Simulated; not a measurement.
# Charge state 0 of B_i (4-fold void) in BP (F-43m), part 2 of 2

Wanted: the geometry of B_i (4-fold void) at charge 0 in BP (F-43m), and the states that it brings. We take a cell of 54 host atoms with 1 B put in.

Plane-wave PAW DFT, r2SCAN; relaxation and single points of a defect supercell.

So far: Starting point; Relaxing the atoms, r2SCAN.

## Step 3: Levels and charges at this geometry

Level of this step: plane-wave PAW DFT, r2SCAN; single point of a neutral defect supercell on the structure relaxed with r2SCAN.

This run also reports how far each state near the gap is spread, and the spin density at the nuclei.

q0_M1.point/input.yaml

```yaml
crystal:
  checkpoint: "../q0_M1.relax.run"
  host: checkpoint
basis:
  ecutwfc: 500
  xc_grid: 2
hamiltonian:
  xc: r2scan
kpoints:
  mp_grid: { grid: [2, 2, 2], shift: [0.5, 0.5, 0.5] }
magnetization:
  spin_polarized: true
  initial_magnetization: 1
  spin_locking: { lock_magnetization: hard }
scf:
  occupations: { method: fixed }
  max_iter: 100
output:
  forces: true
  eigenvalues: true
  charged_corrections:
    epsilon: 9.31
    static_epsilon: 9.42
    defect_position: [0.75, 0.083333, 0.75]
  eigenstates: { localisation: true }
  populations: true
  efg: {}
checkpoint:
  read: "../q0_M1.relax.run"
  write: "../q0_M1.point.run"
  compress: false
  write_wavefunctions: false
  write_every: 100000
```

The run is started by

```sh
dft run input.yaml --threads 4 --pin off --max-ram 7536MiB --backend cpu --events-out ev --progress --plain --runs-dir out
```

Numbers of over 12 decimals in the logs are rounded to 6 here.

What it wrote:

```text
[...]
Warning: the atoms were moved onto the symmetric positions of the space group found under crystal.symmetry.tolerance 1.0e-5 (fractional; [...]
[...]
Warning: checkpoint.read: the run can stay near the saved state's solution: 28 site(s) moved relative to the saved geometry (max |Δs| = 5.891e-6 fractional); [...]
crystal.checkpoint: the structure is that of <dir>, a `relax` run, at its step 11: its result, under r2scan at a charge of 0 e; 55 atoms read, 0 with a starting moment; crystal.structure_sha256 for this input is
[...]
Crystal: 55 atoms, lattice volume = 630.197 Å³
Basis set: ecut = 500 eV, 16049 PW (Γ), exchange–correlation on 144×144×144 points (8 copies of the dense FFT grid, shifted against one another)
Bands: 165, of which v1, the nominal top of the filled ones, is band 110 counted from 1 (109 counted from 0)
Symmetry: 2 space group operations
[...]
k-points: 3 of 8 (time reversal used)
[...]
Starting moments: Σ|m| = 1 μB on 55 of 55 sites; this step starts from the density that it was given
[...]
SCF iter   1: F=—  HF=-24900.409799 eV  |F-HF|=—  |Δ(HF+E_count)|=         —  Δρ=3.93e-7 (↑3.80e-7 ↓3.93e-7)  dr2=1.70e-9  dr2_τ=5.39e-9  dr2_m=4.32e-10  M=1.000 μB ∫|m|=1.094 μB  β_m=1.20  ethr=5.42e-8  ⟨swp⟩=6.0  Hψ=6547  notcnv=0  defer=318
eigensolver tolerance schedule: the retry pair's looser diagonalisation over-reported the residual by 69841.03 of it (diagonalisation noise at an unbounded share of the residual, at the tolerance the schedule requests for it); [...]
[...]
SCF iter   2: F=—  HF=-24900.409588 eV  |F-HF|=—  |Δ(HF+E_count)|=   2.11e-4  Δρ=1.86e-7 (↑1.85e-7 ↓1.86e-7)  dr2=6.67e-10  dr2_τ=1.50e-11  dr2_m=2.42e-11  M=1.000 μB ∫|m|=1.094 μB  β_m=1.20  ethr=1.00e-12  ⟨swp⟩=14.0  Hψ=8496  notcnv=0  κ⁻¹=1.0e0(r=1)
SCF iter   3: F=-24900.409588 eV  HF=-24900.409588 eV  |F-HF|=1.64e-10  |Δ(HF+E_count)|=  1.64e-10  Δρ=1.36e-7 (↑1.35e-7 ↓1.36e-7)  dr2=3.83e-10  dr2_τ=1.88e-12  dr2_m=8.20e-13  M=1.000 μB ∫|m|=1.094 μB  ethr=1.00e-12  ⟨swp⟩=1.0  Hψ=1726  notcnv=0
SCF 1 converged in 3 iterations: F = -24900.409588 eV  dr2 = 3.83e-10
[...]
this state was not tested for a lower state beside it, because the mixer in use, unlike msr1, does not test its closes by its own steps (another_mixer; see scf.mixing.algorithm and scf.lower_state_search)
SCF converged after 3 iterations
Magnetization: 1.0000 μB (110.0000 up, 109.0000 down)
Absolute magnetization: 1.0979 μB (∫|ρ↑−ρ↓|, with the PAW one-centre terms)
[...]
Per-site moments (μB) at R_I (Å): [(0.00409184, 0.796590), (0.00496524, 0.808119), (0.00171954, 0.804719), [... 52 left out ...]
Free energy (F): -24900.409588 eV
[...]
Internal energy: -24900.409588 eV  (E = F + TS)
E sigma→0 (E₀):  -24900.409588 eV
Fermi energy:    10.460830 (↑ 10.622304, ↓ 9.961509) eV
[...]
--- Forces (eV/Å), atoms counted from 1 ---
  atom   1  B      0.00052847     0.00068064     0.00052847
  atom   2  P      0.00005431    -0.00050339     0.00005431
  [... 2 atoms left out ...]
  atom   5  B     -0.00118772    -0.00044798    -0.00090008
  [... 16 atoms left out ...]
  atom  22  P     -0.00051388     0.00038963    -0.00051388
  [... 1 atom left out ...]
  atom  24  P      0.00267554    -0.00266700    -0.00167303
  [... 11 atoms left out ...]
  atom  36  P     -0.00069538     0.00041310     0.00223661
  atom  37  B     -0.00090008    -0.00044798    -0.00118772
  [... 2 atoms left out ...]
  atom  40  P     -0.00167303    -0.00266700     0.00267554
  atom  41  B     -0.00048236    -0.00110737    -0.00048236
  [... 5 atoms left out ...]
  atom  47  B      0.00031745     0.00042543     0.00031745
  [... 4 atoms left out ...]
  atom  52  P      0.00223661     0.00041310    -0.00069538
  [... 2 atoms left out ...]
  atom  55  B      0.00047615     0.00028935     0.00047615
  max |Σ_I F_I| component: 1.51e-3 eV/Å
--- PAW observables at the nuclei: V_zz in 10²¹ V/m², potentials from the cell's mean, atoms counted from 1 ---
  [... 8 lines on atoms farther from the defect left out ...]
  atom   5  B  V_zz =    -0.533722   η = 0.5314   by run symmetry: allowed
            electrostatic potential = -325.345203 V   contact ρ = 484.757343 e/Å³   contact ρ_s (e/Å³): all electrons +0.138311, valence +0.123922
  [... 32 lines on atoms farther from the defect left out ...]
  atom  22  P  V_zz =    -0.383980   η = 0.9646   by run symmetry: allowed
[...]
atom  24  P  V_zz =    -4.513748   η = 0.0405   by run symmetry: allowed
[...]
atom  36  P  V_zz =    -0.385616   η = 0.9664   by run symmetry: allowed
[...]
atom  37  B  V_zz =    -0.533722   η = 0.5314   by run symmetry: allowed
[...]
atom  40  P  V_zz =    -4.513748   η = 0.0405   by run symmetry: allowed
[...]
atom  41  B  V_zz =    -0.034647   η = 0.0044   by run symmetry: allowed
[...]
atom  47  B  V_zz =    -0.534409   η = 0.5358   by run symmetry: allowed
[...]
atom  52  P  V_zz =    -0.385616   η = 0.9664   by run symmetry: allowed
[...]
atom  55  B  V_zz =    -3.241069   η = 0.0000   by run symmetry: allowed
[...]
--- Band table (eV; the first three rows and the last of 6) ---
[...]
[... further k-points left out ...]
--- Löwdin populations: 55 sites ---
  site symbol       q [e]    m [muB]
     0      B      3.7139     0.0107
     1      P      4.2397     0.0137
  [... 2 atoms left out ...]
     4      B      3.5570     0.0117
  [... 16 atoms left out ...]
    21      P      4.2325     0.0110
  [... 1 atom left out ...]
    23      P      4.0886     0.0480
  [... 11 atoms left out ...]
    35      P      4.2326     0.0110
    36      B      3.5570     0.0117
  [... 2 atoms left out ...]
    39      P      4.0886     0.0480
    40      B      3.7004     0.0068
  [... 5 atoms left out ...]
    46      B      3.5569     0.0117
  [... 4 atoms left out ...]
    51      P      4.2326     0.0110
  [... 2 atoms left out ...]
    54      B      3.5135     0.2273
  spilling = 0.009457 (of n_electrons = 219.000000)
```

The job ended after 56 s (4 threads of Arm Neoverse V2, shared host; peak memory 3 GiB).

States next to the filling edge at the first k-point, on the run's own zero (eigenstates.tsv). The participation number counts the atoms that a state is spread over, of 55; bands count from 0.

```csv
spin,band,energy (eV),occupation,participation,largest share on,share
down,103,8.148,1.00,53.4,B41,0.03
down,104,8.148,1.00,53.4,B41,0.03
down,105,8.265,1.00,52.8,B33,0.03
down,106,9.114,1.00,53.8,B41,0.02
down,107,9.114,1.00,53.8,B41,0.02
down,108,9.829,1.00,9.7,B55,0.29
down,109,10.299,0.00,17.3,B55,0.18
down,110,10.969,0.00,44.5,P24,0.05
down,111,10.970,0.00,44.6,P54,0.06
down,112,11.422,0.00,45.3,P54,0.04
down,113,11.422,0.00,45.3,P24,0.04
up,104,8.138,1.00,53.3,B41,0.03
up,105,8.235,1.00,52.6,B33,0.03
up,106,9.102,1.00,53.7,B41,0.02
up,107,9.102,1.00,53.7,B41,0.02
up,108,9.614,1.00,8.2,B55,0.33
up,109,9.961,1.00,16.7,B55,0.18
up,110,10.905,0.00,41.7,P24,0.06
up,111,10.905,0.00,41.8,P54,0.07
up,112,11.365,0.00,43.9,P54,0.04
up,113,11.365,0.00,43.9,P28,0.04
up,114,11.592,0.00,47.5,P2,0.04
```

Valence electrons by atom (Löwdin), nearest atoms first, with the excess over far atoms of the same element, which can also hold differences between inequivalent host sites (the log counts sites from 0):

```csv
atom,distance from the centre (Å),electrons,excess
B55,0.93,3.514,-0.178
B47,1.90,3.557,-0.135
B5,1.91,3.557,-0.134
B37,1.91,3.557,-0.134
B41,2.01,3.700,0.009
P22,2.30,4.233,-0.005
P52,2.30,4.233,-0.005
P36,2.31,4.233,-0.005
```

The largest moments in the atoms' spheres: B55 0.11, P54 0.02, P40 0.02, P24 0.02, P32 0.02, P16 0.02 μB.

Isotropic hyperfine couplings from the contact spin densities (Fermi contact term with core polarisation, no dipolar part), the largest:

```csv
atom,isotope,distance from the centre (Å),contact spin density (e/Å³),A (MHz)
B55,11B,0.93,2.22,470.8
P54,31P,2.34,1.02,274.9
P24,31P,2.34,1.02,274.8
P40,31P,2.34,1.02,274.8
P16,31P,3.92,0.686,184.1
P32,31P,3.92,0.686,184.1
P28,31P,3.91,0.685,183.8
P48,31P,3.94,0.210,56.5
P6,31P,3.94,0.210,56.4
P38,31P,3.93,0.210,56.4
```

From the caveats of place-levels on the r2SCAN run of this state at a 2×2×2 shifted mesh, each cut to its opening words:

- charge 0 (1 μB): its alignment with the host at atomic sites is doubtful: the mean over the far sites moves by -0.0696 eV from their farther parts to their nearer, more than [...]
- charge 0 (1 μB): flagged: stability check not made

## Step 4: Outcome

```yaml
charge: 0
total_moment: 1.00 μB, locked in the input
energy_gained_in_the_first_finished_relaxation_of_this_state_as_set_up: 2.70 eV, from the start as set up
largest_displacement_from_the_places_given_at_the_start: 0.93 Å
neighbours_of_b55: B 1.85, B 1.85, B 1.85, P 1.94, P 1.94, P 1.94 Å
states_at_the_filling_edge: highest filled above lowest empty
```

At charge 0 the cell relaxes by 2.70 eV from its start (a figure that depends in part on that start) in its first finished relaxation; after the last one (r2SCAN) atoms stand up to 0.93 Å from the places given at the start. place-levels (r2SCAN) holds charge 0 at 1 μB, and puts (+1/0) at 0.55 eV above the valence top, with a gap of 1.41 eV. The energy fell by 2.700 eV from the randomly displaced start; against the sites as typed, B55 ends farthest off, by 0.93 Å, once the mean shift is taken out. B55 ends 0.93 Å from where it was put, so the defect's name tells the start alone. Under r2SCAN at a 2×2×2 shifted mesh, the highest filled level lies above the lowest empty one, over k-points or spin channels, which fixed occupations don't describe. Limits: r2SCAN makes the gap too small and tends to spread out bound carriers.

[Logs are printed without paths, hosts, clocks, repeated set-up lines and the standing remarks that a program may print on its own settings, such as how far it seeks lower states.]

[Hosts, paths, dates, database ids (printed as entryN), source tags and the programs' standing remarks are cut or masked in the printed files.]

[A defect's name tells the site on which it was built; relaxed atoms can leave that site.]

[For some hosts the program warned that the k-mesh of the response run may be too coarse for force constants and the static dielectric constant; such warnings are not shown here.]
